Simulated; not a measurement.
System: KI (Fm-3m), space group Fm-3m.

It takes space group Fm-3m (No. 225, cubic). Conventional cell: a = 7.183 Å, b = 7.183 Å, c = 7.183 Å, α = 90.00°, β = 90.00°, γ = 90.00°. K has 6 I at 3.59 Å nearest. Nearest to I lie 6 K at 3.59 Å. Farther neighbours and most contacts between anions are not listed.

```xyz
2
Lattice="0.0000 3.5913 3.5913 3.5913 0.0000 3.5913 3.5913 3.5913 0.0000" Properties=species:S:1:pos:R:3 pbc="T T T"
K     0.0000    0.0000    0.0000
I     3.5913    3.5913    3.5913
```

Computed with an electronic-structure code: DFT PBE, scalar-relativistic, plane waves, PAW; PAW set soft_1. Settings: cutoff 420 eV, 8×8×8 k-mesh, 4×4×4 q-mesh, fixed occupations, PAW set soft 1. Spin-orbit coupling is left out, which can matter for the heavy elements here.

Interpolated from a 4×4×4 q mesh, with the LO-TO term (at Γ the limit along the path; where Γ stands inside the path, tables give the limit on arrival).

Question: What does the calculation give for the phonon branches?

With 2 atoms in the cell there are 6 branches, three of them acoustic and zero at Γ. The masses differ by a factor of 3.2 (I against K): the 3 top branches, three for each K, split off, and on this path no mode lies between 63 and 79 cm⁻¹. The highest branch reaches 127 cm⁻¹ on this path, at Γ. No branch goes imaginary on this path.

The phonon branches at the labelled points (cm⁻¹):

```tsv
point	branch 1	branch 2	branch 3	branch 4	branch 5	branch 6
Γ	0	0	0	88	88	127
halfway	22	22	55	89	89	106
X	30	30	50	91	91	96
halfway	33	37	50	90	92	96
U	39	47	49	87	94	97
jump to K	39	47	49	87	94	97
halfway	27	40	51	80	91	117
Γ	0	0	0	88	88	127
halfway	31	31	43	85	85	124
L	46	46	63	80	80	120
halfway	44	46	57	83	88	108
W	43	43	52	90	94	94
halfway	35	42	49	91	92	95
X	30	30	50	91	91	96
```

The phonon branches as a text plot (rows in cm⁻¹):

```
    125 |***                      *************
    119 |   *                    *             *****
    114 |    **                **                   **
    109 |                    **                       *
    103 |      *            *                          *
     98 |       **  **** ***                            *     ***
     93 |         ****************                      *********
     87 |***********   ****       **********         *******
     82 |                  **** ****        ************
     77 |                      *
     72 |
     66 |
     61 |       **          ***                ******
     56 |      *  **       *   *              *      ****
     50 |           ***** *     *            *           ***  ***
     45 |    **          ******* *          *  ***************
     40 |   *           *** *   *             *            ** *
     34 |              **    *** ***       * *               ***
     29 |        ******         *         * *                  **
     24 |  *   **                ****      *
     19 |    **                   ***    **
     13 | * *                       **   *
      8 | **                         *  *
      3 |*                            **
         Γ           X  U|K            Γ         L        W     X
```

Cost of the run (DFPT phonons, PBE, KI, 2 atoms, k-mesh 8×8×8, cutoff 420 eV, q-mesh 4×4×4): 10 min of wall time on 4 threads of Intel Xeon at 2.50GHz (Skylake/Cascade Lake), shared host.

[Logs are printed without paths, hosts, clocks, repeated set-up lines and the standing remarks that a program may print on its own settings, such as how far it seeks lower states.]

[Hosts, paths, dates, database ids (printed as entryN), source tags and the programs' standing remarks are cut or masked in the printed files.]
